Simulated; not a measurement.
**Rb_K in KS (P-62m): charge-transition levels and formation energies**

Charge states of Rb_K in KS (P-62m), set against the band edges. Model: a cell of 24 host atoms with 1 K taken out and 1 Rb put in.

Calculated with an electronic-structure code; place-levels on PBEsol runs: charge-transition levels and formation energies with image-charge correction and potential alignment at the atomic sites; PAW set soft_1.

## Step 1: Set-up

The cell holds 24 atoms: 11 K, 1 Rb and 12 S. Its edges and angles: a = 10.210 Å, b = 10.210 Å, c = 8.463 Å, α = 65.5°, β = 65.5°, γ = 91.8°. It derives from KS (space group P-62m). Nearest the centre at fractional (0.345, 0.655, 0.655): Rb11 at 0.00 Å, S15 at 3.12 Å, S19 at 3.12 Å, S17 at 3.12 Å, S13 at 3.12 Å, S24 at 3.18 Å, S21 at 3.18 Å, K5 at 4.02 Å.

The host's dielectric constants go in as inputs: (2.94, 2.94, 3.85) for the electrons alone, (5.17, 5.17, 7.31) with the ions, computed on the host (DFPT, PBEsol).

The cell's shortest repeat is 8.5 Å.

## Step 2: What was run first

Levels follow from differences of total energies between charge states, each relaxed by itself.

Each atom starts 0.05 Å or so off its site in a random direction: a symmetric start keeps its symmetry, and would miss off-centre moves and Jahn–Teller distortions. Forces are taken at the zone centre alone. The cell holds 1 electron more than the neutral one, with a uniform background that keeps it neutral on the whole. The electron count is odd, so at least one spin is unpaired; this run locks the moment at 1 μB.

The sampling was tested on the host first: at the k-points planned (1x1x1 Gamma-centred) its energy lies 0.022 eV an atom from the dense-mesh value, so the final energies take a denser sampling.

One state's input; the others differ in charge, spin, start and seed, and in occupations where the table says so.

Input file qm1_M1.relax/input.yaml:

```yaml
crystal:
  lattice:
    - [-4.23166888, 7.32946544, 5.71091014]
    - [8.46333771, 3.0e-08, 5.71091014]
    - [4.23166883, 7.32946547, 0.0]
  atoms:
    - { symbol: K, position: [0.07219077, 0.42780923, 0.57219077] }
    - { symbol: K, position: [0.57219077, 0.92780923, 0.07219077] }
    - { symbol: K, position: [0.25, 0.25, 0.10561846] }
    - { symbol: K, position: [0.75, 0.75, 0.60561846] }
    - { symbol: K, position: [0.42780923, 0.07219077, 0.57219077] }
    - { symbol: K, position: [0.92780923, 0.57219077, 0.07219077] }
    - { symbol: K, position: [0.15481767, 0.84518233, 0.15481767] }
    - { symbol: K, position: [0.65481767, 0.34518233, 0.65481767] }
    - { symbol: K, position: [0.0, 0.0, 0.69036467] }
    - { symbol: K, position: [0.5, 0.5, 0.19036467] }
    - { symbol: K, position: [0.34518233, 0.65481767, 0.65481767] }
    - { symbol: K, position: [0.84518233, 0.15481767, 0.15481767] }
    - { symbol: S, position: [0.42687312, 0.76020646, 0.90646021] }
    - { symbol: S, position: [0.92687312, 0.26020646, 0.40646021] }
    - { symbol: S, position: [0.23979354, 0.57312688, 0.09353979] }
    - { symbol: S, position: [0.73979354, 0.07312688, 0.59353979] }
    - { symbol: S, position: [0.07312688, 0.73979354, 0.59353979] }
    - { symbol: S, position: [0.57312688, 0.23979354, 0.09353979] }
    - { symbol: S, position: [0.26020646, 0.92687312, 0.40646021] }
    - { symbol: S, position: [0.76020646, 0.42687312, 0.90646021] }
    - { symbol: S, position: [0.3429321, 0.3429321, 0.6570679] }
    - { symbol: S, position: [0.8429321, 0.8429321, 0.1570679] }
    - { symbol: S, position: [0.1570679, 0.1570679, 0.8429321] }
    - { symbol: S, position: [0.6570679, 0.6570679, 0.3429321] }
  supercell: [1, 1, 1]
  defects: [{ substitution: { at: 10, symbol: Rb } }]
total_charge: -1
basis:
  ecutwfc: 420
  xc_grid: 2
hamiltonian:
  xc: pbesol
  pseudopotentials: { kind: paw, paw: { folder: soft_1 }, xc_functional: pbe }
kpoints:
  mp_grid: { grid: [1, 1, 1] }
magnetization:
  spin_polarized: true
  initial_magnetization: 1
  spin_locking: { lock_magnetization: hard }
scf:
  occupations: { method: fixed }
  max_iter: 80
output:
  forces: true
  charged_corrections: { epsilon: [2.94, 2.94, 3.85], static_epsilon: [5.17, 5.17, 7.31] }
relax:
  f_tol: 0.02
  max_steps: 80
  random_displacement: { amplitude: 0.05, seed: 4151 }
checkpoint:
  write: "../qm1_M1.relax.run"
  compress: false
  write_wavefunctions: true
  write_every: 100000
```

Started as:

```
> dft run input.yaml --threads 4 --pin off --max-ram 15073MiB --backend cpu --events-out ev --progress --plain --runs-dir out
```

Defect states can disperse in a cell of this size, so the energy is taken again at a 2×2×2 shifted mesh, on the relaxed structure.

The run of this state that the levels use, under PBEsol:

Input file qm1_M1.point/input.yaml:

```yaml
crystal:
  checkpoint: "../qm1_M1.relax.run"
  host: checkpoint
total_charge: -1
basis:
  ecutwfc: 420
  xc_grid: 2
hamiltonian:
  xc: pbesol
  pseudopotentials: { kind: paw, paw: { folder: soft_1 }, xc_functional: pbe }
kpoints:
  mp_grid: { grid: [2, 2, 2], shift: [0.5, 0.5, 0.5] }
magnetization:
  spin_polarized: true
  initial_magnetization: 1
  spin_locking: { lock_magnetization: hard }
scf:
  occupations: { method: fermi_dirac, width: 0.01 }
  max_iter: 80
output:
  forces: true
  eigenvalues: true
  charged_corrections:
    epsilon: [2.94, 2.94, 3.85]
    static_epsilon: [5.17, 5.17, 7.31]
    defect_position: [0.345182, 0.654818, 0.654818]
  eigenstates: { localisation: true }
  populations: true
  efg: {}
  band_densities: [{ bands: [v1, v1] }, { bands: [c1, c1] }]
  write_density: true
  write_potential: true
  volumetric_format: npy
  elf: true
checkpoint:
  read: "../qm1_M1.relax.run"
  write: "../qm1_M1.point.run"
  compress: false
  write_wavefunctions: false
  write_every: 100000
```

Relaxations under PBEsol at the zone centre alone; times on 4 threads of Arm Neoverse V1, shared host:

```tsv
charge	moment (μB)	occupations	outcome	steps	largest displacement against the far atoms (Å)	time
−1	1	fixed	converged	13	0.15	77 s
0	0	fixed	converged	4	0.10	6.3 s
+1	1	fixed	converged	7	0.12	33 s
```

Single points under PBEsol at a 2×2×2 shifted mesh; times on 4 threads of Arm Neoverse V1, shared host:

```tsv
charge	moment (μB)	occupations	outcome	time
−1	1	fermi-dirac	converged	49 s
0	0	fermi-dirac	converged	19 s
+1	1	fermi-dirac	converged	48 s
```

Distances (Å) from Rb11 to the nearest atoms after relaxation with PBEsol:

```tsv
charge	moment (μB)	1.	2.	3.	4.	5.	6.
−1	1	S 3.17	S 3.17	S 3.21	S 3.21	S 3.25	S 3.25
0	0	S 3.19	S 3.19	S 3.19	S 3.19	S 3.22	S 3.22
+1	1	S 3.19	S 3.19	S 3.22	S 3.22	S 3.22	S 3.22
```

## Step 3: Levels against the band edges, PBEsol, a 2×2×2 shifted mesh

A charged cell interacts with its images and the background, and its potential has another zero than the host's. place-levels removes the first by a point-charge model, screened by the static dielectric constant since the ions have relaxed around the charge, and the second by comparing potentials at atoms far from the defect.

The host is a run of the defect-free crystal in the same cutoffs, grids and k-points, so that basis and sampling errors cancel in part in the differences. Its band edges come from a run of the primitive cell that searches the zone for them. Chemical potentials are energies per atom of K (bcc) and Rb (bcc), run with the same functional and cutoff.

Input file levels.point.yaml:

```yaml
host:
  run: host.point.run
  levels_from: { run: edges.point.run }
states: [qm1_M1.point.run, q0.point.run, qp1_M1.point.run]
geometry_from:
  qm1_M1.point.run: qm1_M1.relax.run
  q0.point.run: q0.relax.run
  qp1_M1.point.run: qp1_M1.relax.run
  host.point.run: host.relax.run
chemical_potentials:
  K:
    energy: -1516.030681
    dataset: <sha256 of the dataset>
  Rb:
    energy: -3217.00548
    dataset: <sha256 of the dataset>
epsilon: [2.94, 2.94, 3.85]
static_epsilon: [5.17, 5.17, 7.31]
vertical:
  - { from: qm1_M1.point.run, to: qm1_M1.point_neutral.run }
  - { from: qp1_M1.point.run, to: qp1_M1.point_neutral.run }
```

Started as:

```
> dft place-levels levels.point.yaml -- --threads 4 --pin off --max-ram 15073MiB
```

Numbers of over 12 decimals in the logs are rounded to 6 here.

What it wrote:

```text
[... repeated set-up lines and file paths are left out, and long positions are rounded to six places ...]
(+1/0) 0.019 eV beneath the valence edge (-0.389 eV without the band-filling correction), in the valence band
(0/-1) 1.715 eV above the valence edge, in the conduction band
formation energy of charge +1: +0.123 eV with the Fermi level at the valence edge
formation energy of charge 0: +0.104 eV with the Fermi level at the valence edge
formation energy of charge -1: +1.819 eV with the Fermi level at the valence edge
vertical -1 to 0: no energy, since no alignment is typed
  the change from vertical[0].from (qm1_M1.point.run) to vertical[0].to (qm1_M1.point_neutral.run): by its potential at epsilon [2.94, 2.94, 3.85] it stands at 0.796 0.209 0.394, with an rms radius of about 6.3 Å (4.0 4.0 2.9 Å across the planes of the cell's [...]
vertical +1 to 0: no energy, since no alignment is typed
  the change from vertical[1].from (qp1_M1.point.run) to vertical[1].to (qp1_M1.point_neutral.run): by its potential at epsilon [2.94, 2.94, 3.85] it is spread over the cell along a vector, with an rms radius of about 6.5 Å (4.0 4.0 3.3 Å across the planes of [...]
  edges by pbesol of host.levels_from (edges.point.run), its mesh sampled to repeats of 28.55 Å (the valence edge +0.104 eV and the conduction edge -0.405 eV from those of the host's own run), gap 1.419 eV; the host is sampled to repeats of 20.42 Å
  the defect's cells are sampled to repeats of 20.42 Å, like sampling
  charge +1: -30538.1985 eV with its correction of +0.337 eV, at epsilon [5.17, 5.17, 7.31], aligned at sites: -0.0640 eV, mean over 11 atomic sites at or beyond 4.23 Å from the host's site at [0.3455, 0.6545, 0.6546] by the defect at [0.3452, 0.6548, [...]
  states[2] (qp1_M1.point.run): levels filled in part (TS 0.006 eV): its energy is of no whole electron's
  charge 0: +0.000 eV for its dipole among its images, +0.007 omitted
  charge -1: -30529.3351 eV with its correction of +0.127 eV, at epsilon [5.17, 5.17, 7.31], aligned at sites: +0.2739 eV, mean over 11 atomic sites at or beyond 4.23 Å from the host's site at [0.3455, 0.6545, 0.6546] by the defect at [0.3452, 0.6548, [...]
  of states[2] (qp1_M1.point.run): it parts from the run at its places by a charge that spreads by about 3.3 Å along one vector (1.2 Å or more is wide), by its potential at epsilon [2.94, 2.94, 3.85], taken for that of held ions (one typed too small widens [...]
  of states[0] (qm1_M1.point.run): it parts from the run at its places by a charge that spreads by about 4 Å along one vector (1.6 Å or more is wide), by its potential at epsilon [2.94, 2.94, 3.85], taken for that of held ions (one typed too small widens it), [...]
  of vertical[0].from (qm1_M1.point.run): its displacements don't fall off away from the defect: farther atoms stand 0.096 Å off the host's places. [...]
  of vertical[0].to (qm1_M1.point_neutral.run): its displacements don't fall off away from the defect: farther atoms stand 0.096 Å off the host's places. [...]
  vertical[1].from (qp1_M1.point.run): levels filled in part (TS 0.006 eV): its energy is of no whole electron's
  of vertical[1].from (qp1_M1.point.run): it parts from the run at its places by a charge that spreads by about 3.3 Å along one vector (1.2 Å or more is wide), by its potential at epsilon [2.94, 2.94, 3.85], taken for that of held ions (one typed too small [...]
```

Wall time 0.26 s (4 threads of Arm Neoverse V1, shared host).

Under PBEsol the gap is 1.42 eV, (+1/0) -0.02 (outside the gap) (with band filling), (0/−1) 1.71 (outside the gap) eV.

Levels between the charges placed, in eV above the valence top:

```tsv
	gap (eV)	(+1/0)	(0/−1)
PBEsol	1.42	-0.02	1.71
```

Corrections by state:

```tsv
charge	moment (μB)	image terms and alignment (eV)	band filling (eV)	ε used	over the lowest of its charge, as the program ranks them, band filling apart (eV)
+1	1.0	0.337	-0.370	principal values (5.17, 5.17, 7.31)	0.000
0	0.0	0.000	-	-	0.000
−1	1.0	0.127	-	principal values (5.17, 5.17, 7.31)	0.000
```

The charged structures listed were also run neutral, and place-levels reads from each pair, by the potential or the spins, how wide the charge is by which they differ; that can be the carrier of either run.

```tsv
charge	rms radius (Å)	spread where it is widest against the cell (Å)	wide from (Å)	reading
+1	6.5	3.28	1.18	wide
−1	6.3	4.00	1.56	wide
```

The neutral runs of these pairs need not share the spin of the lowest neutral state, and very wide values only mean spread over the cell.

From the program's caveats on the states, each cut to its opening words:

- charge +1 (1 μB): it parts from the run at its places by a charge that spreads by about 3.3 Å along one vector (1.2 Å or more is wide), by its potential at epsilon [2.94, 2.94, [...]
- charge +1 (1 μB): a band-filling correction moves a carrier to the host's band edge, which changes its energy by -0.370 eV
- charge −1 (1 μB): it parts from the run at its places by a charge that spreads by about 4 Å along one vector (1.6 Å or more is wide), by its potential at epsilon [2.94, 2.94, [...]
- charge −1 (1 μB): its alignment with the host at atomic sites is doubtful: the mean over the far sites moves by -0.2836 eV from their farther parts to their nearer, more than [...]
- charge −1 (1 μB): the far atoms show a dipole or second moment of the defect's charge, for which the correction takes or leaves out 2.249 eV: further moments aren't read, and [...]
- charge −1 (1 μB): its displacements don't fall off away from the defect: farther atoms stand 0.096 Å off the host's places

Formation energies (eV), elemental references (Δμ(K) = 0.00 eV, Δμ(Rb) = 0.00 eV):

```tsv
charge	Fermi level at the valence top	at the conduction bottom
+1	0.12	1.54
0	0.10	0.10
−1	1.82	0.40
```

## Step 4: The same at the relaxations' own k-points

The relaxations' own energies give the levels at their sampling, for comparison.

Input file levels.relax_mesh.yaml:

```yaml
host:
  run: host.relax.run
  levels_from: { run: edges.relax.run }
states: [qm1_M1.relax.run, q0.relax.run, qp1_M1.relax.run]
chemical_potentials:
  K:
    energy: -1516.030681
    dataset: <sha256 of the dataset>
  Rb:
    energy: -3217.00548
    dataset: <sha256 of the dataset>
```

Started as:

```
> dft place-levels levels.relax_mesh.yaml -- --threads 4 --pin off --max-ram 15073MiB
```

What it wrote:

```text
[...]
(0/-1) 1.484 eV above the valence edge, in the conduction band
formation energy of charge +1: +0.125 eV with the Fermi level at the valence edge
formation energy of charge 0: +0.115 eV with the Fermi level at the valence edge
formation energy of charge -1: +1.599 eV with the Fermi level at the valence edge
  edges by pbesol of host.levels_from (edges.relax.run), its mesh sampled to repeats of 28.55 Å (the valence edge -0.025 eV and the conduction edge -0.245 eV from those of the host's own run), gap 1.419 eV; the host is sampled to repeats of 8.46 Å
[... the lines on each state left out ...]
```

Wall time 0.1 s (4 threads).

Levels between neighbouring charges, in eV above the valence top:

```tsv
	gap (eV)	(+1/0)	(0/−1)
the zone centre alone	1.42	-0.01	1.48
a 2×2×2 shifted mesh	1.42	-0.02	1.71
```

Going from the zone centre alone to a 2×2×2 shifted mesh moves the levels that carry no band-filling term by up to 0.23 eV and formation energies against the elements by up to 0.22 eV; band-filling terms, which differ between samplings, are in these energies.

## Step 5: Levels against the band edges, PBEsol, k-mesh 1x1x1 Gamma

Input file qm1_M1.s0/input.yaml:

```yaml
crystal:
  checkpoint: "../qm1_M1.relax.run"
  host: checkpoint
total_charge: -1
basis:
  ecutwfc: 420
  xc_grid: 2
hamiltonian:
  xc: pbesol
  pseudopotentials: { kind: paw, paw: { folder: soft_1 }, xc_functional: pbe }
kpoints:
  mp_grid: { grid: [1, 1, 1] }
magnetization:
  spin_polarized: true
  initial_magnetization: 1
  spin_locking: { lock_magnetization: hard }
scf:
  occupations: { method: fixed }
  max_iter: 80
output:
  forces: true
  eigenvalues: true
  charged_corrections:
    epsilon: [2.94, 2.94, 3.85]
    static_epsilon: [5.17, 5.17, 7.31]
    defect_position: [0.345182, 0.654818, 0.654818]
checkpoint:
  read: "../qm1_M1.relax.run"
  write: "../qm1_M1.s0.run"
  compress: false
  write_wavefunctions: false
  write_every: 100000
```

Elapsed: 2.5 s, on 4 threads; peak memory 0.83 GiB; 8.7 s of CPU time.

Input file levels.s0.yaml:

```yaml
host:
  run: host.s0.run
  levels_from: { run: edges.s0.run }
states: [qm1_M1.s0.run, q0.s0.run, qp1_M1.s0.run]
geometry_from:
  qm1_M1.s0.run: qm1_M1.relax.run
  q0.s0.run: q0.relax.run
  qp1_M1.s0.run: qp1_M1.relax.run
  host.s0.run: host.relax.run
chemical_potentials:
  K:
    energy: -1516.030681
    dataset: <sha256 of the dataset>
  Rb:
    energy: -3217.00548
    dataset: <sha256 of the dataset>
```

Started as:

```
> dft place-levels levels.s0.yaml -- --threads 4 --pin off --max-ram 15073MiB
```

What it wrote:

```text
[...]
(0/-1) 1.484 eV above the valence edge, in the conduction band
formation energy of charge +1: +0.125 eV with the Fermi level at the valence edge
formation energy of charge 0: +0.115 eV with the Fermi level at the valence edge
formation energy of charge -1: +1.599 eV with the Fermi level at the valence edge
  edges by pbesol of host.levels_from (edges.s0.run), its mesh sampled to repeats of 28.55 Å (the valence edge -0.025 eV and the conduction edge -0.245 eV from those of the host's own run), gap 1.419 eV; the host is sampled to repeats of 8.46 Å
[... the lines on each state left out ...]
```

Wall time 0.16 s (4 threads).

Under PBEsol the gap is 1.42 eV, (+1/0) -0.01 (outside the gap) (with band filling), (0/−1) 1.48 (outside the gap) eV.

## Step 6: Levels against the band edges, PBEsol, k-mesh 1x1x1 quarter point

The energy is taken again at one point at (¼, ¼, ¼), on the same structure.

qm1_M1.s1/input.yaml, as its differences from qm1_M1.s0/input.yaml of step 5:

```diff
@@ -11,3 +11,3 @@
 kpoints:
-  mp_grid: { grid: [1, 1, 1] }
+  mp_grid: { grid: [1, 1, 1], shift: [0.25, 0.25, 0.25] }
 magnetization:
@@ -17,3 +17,3 @@
 scf:
-  occupations: { method: fixed }
+  occupations: { method: fermi_dirac, width: 0.01 }
   max_iter: 80
@@ -28,3 +28,3 @@
   read: "../qm1_M1.relax.run"
-  write: "../qm1_M1.s0.run"
+  write: "../qm1_M1.s1.run"
   compress: false
```

The job ended after 11 s (4 threads; peak memory 1.2 GiB).

Input file levels.s1.yaml:

```yaml
host:
  run: host.s1.run
  levels_from: { run: edges.s1.run }
states: [qm1_M1.s1.run, q0.s1.run, qp1_M1.s1.run]
geometry_from:
  qm1_M1.s1.run: qm1_M1.relax.run
  q0.s1.run: q0.relax.run
  qp1_M1.s1.run: qp1_M1.relax.run
  host.s1.run: host.relax.run
chemical_potentials:
  K:
    energy: -1516.030681
    dataset: <sha256 of the dataset>
  Rb:
    energy: -3217.00548
    dataset: <sha256 of the dataset>
```

Started as:

```
> dft place-levels levels.s1.yaml -- --threads 4 --pin off --max-ram 15073MiB
```

What it wrote:

```text
[...]
(0/-1) 1.721 eV above the valence edge (+1.731 eV without the band-filling correction), in the conduction band
formation energy of charge +1: +0.142 eV with the Fermi level at the valence edge
formation energy of charge 0: +0.109 eV with the Fermi level at the valence edge
formation energy of charge -1: +1.830 eV with the Fermi level at the valence edge
[...]
[... the lines on each state left out ...]
```

Wall time 0.16 s (4 threads).

Under PBEsol the gap is 1.42 eV, (+1/0) -0.03 (outside the gap) (with band filling), (0/−1) 1.72 (outside the gap) (with band filling) eV; the stage before (PBEsol, at other k-points) gave a gap of 1.42 eV and levels within 0.24 eV of these.

## Step 7: place-levels, PBEsol, k-mesh 1x1x1 zone corner

The energy is taken again at a 1×1×1 shifted mesh, on the same structure.

qm1_M1.s2/input.yaml, as its differences from qm1_M1.s1/input.yaml of step 6:

```diff
@@ -11,3 +11,3 @@
 kpoints:
-  mp_grid: { grid: [1, 1, 1], shift: [0.25, 0.25, 0.25] }
+  mp_grid: { grid: [1, 1, 1], shift: [0.5, 0.5, 0.5] }
 magnetization:
@@ -28,3 +28,3 @@
   read: "../qm1_M1.relax.run"
-  write: "../qm1_M1.s1.run"
+  write: "../qm1_M1.s2.run"
   compress: false
```

Elapsed: 11 s, on 4 threads; peak memory 1.1 GiB; 42 s of CPU time.

Input file levels.s2.yaml:

```yaml
host:
  run: host.s2.run
  levels_from: { run: edges.s2.run }
states: [qm1_M1.s2.run, q0.s2.run, qp1_M1.s2.run]
geometry_from:
  qm1_M1.s2.run: qm1_M1.relax.run
  q0.s2.run: q0.relax.run
  qp1_M1.s2.run: qp1_M1.relax.run
  host.s2.run: host.relax.run
chemical_potentials:
  K:
    energy: -1516.030681
    dataset: <sha256 of the dataset>
  Rb:
    energy: -3217.00548
    dataset: <sha256 of the dataset>
```

Started as:

```
> dft place-levels levels.s2.yaml -- --threads 4 --pin off --max-ram 15073MiB
```

What it wrote:

```text
[...]
formation energy of charge +1: +0.152 eV with the Fermi level at the valence edge
formation energy of charge 0: +0.104 eV with the Fermi level at the valence edge
formation energy of charge -1: +1.676 eV with the Fermi level at the valence edge
[...]
[... the lines on each state left out ...]
```

Wall time 0.16 s (4 threads).

Under PBEsol the gap is 1.42 eV, (+1/0) -0.05 (outside the gap) (with band filling), (0/−1) 1.57 (outside the gap) (with band filling) eV; the stage before (PBEsol, at other k-points) gave a gap of 1.42 eV and levels within 0.15 eV of these.

(Part 1 of 2 ends here.)

[Logs are printed without paths, hosts, clocks, repeated set-up lines and the standing remarks that a program may print on its own settings, such as how far it seeks lower states.]

[Hosts, paths, dates, database ids (printed as entryN), source tags and the programs' standing remarks are cut or masked in the printed files.]

[Where a table of states has a column of steps, it counts the stored structures, which are thinned; the runs took as many ionic steps or more.]

[A defect's name tells the site on which it was built; relaxed atoms can leave that site.]

[For some hosts the program warned that the k-mesh of the response run may be too coarse for force constants and the static dielectric constant; such warnings are not shown here.]
